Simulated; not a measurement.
# Calculated records

```
! title: AlPt3C (Pm-3m): the cell at rest
! method: DFT PBEsol, scalar-relativistic, plane waves, PAW; PAW set soft_1
! program: unnamed code
! settings of one run: cutoff 420 eV, 8×8×8 k-mesh, Methfessel-Paxton occupations, smearing width 0.2 eV, PAW set soft 1
! cost: 3 runs, 9.9 s in all on 4 threads of Intel Xeon Platinum 8488C (Sapphire Rapids), shared host (the runs of this entry)
! notes: The runs are without spin polarisation, although the cell has an odd electron count. Spin-orbit coupling is left out, which can matter for the heavy elements here. The PAW files were made for PBE and serve the other functionals too.
! space group after relaxation (within 0.01 Å): Pm-3m
! lattice constant a: 4.133 Å
! lattice constant b: 4.133 Å
! lattice constant c: 4.133 Å
! volume per atom: 14.1 Å³
CELL_PARAMETERS angstrom
4.13275 0.00000 0.00000
0.00000 4.13275 0.00000
0.00000 0.00000 4.13275
ATOMIC_POSITIONS crystal
Al 0.00000 0.00000 0.00000
Pt 0.00000 0.50000 0.50000
Pt 0.50000 0.00000 0.50000
Pt 0.50000 0.50000 0.00000
C 0.50000 0.50000 0.50000
```

[Logs are printed without paths, hosts, clocks, repeated set-up lines and the standing remarks that a program may print on its own settings, such as how far it seeks lower states.]

[Hosts, paths, dates, database ids (printed as entryN), source tags and the programs' standing remarks are cut or masked in the printed files.]
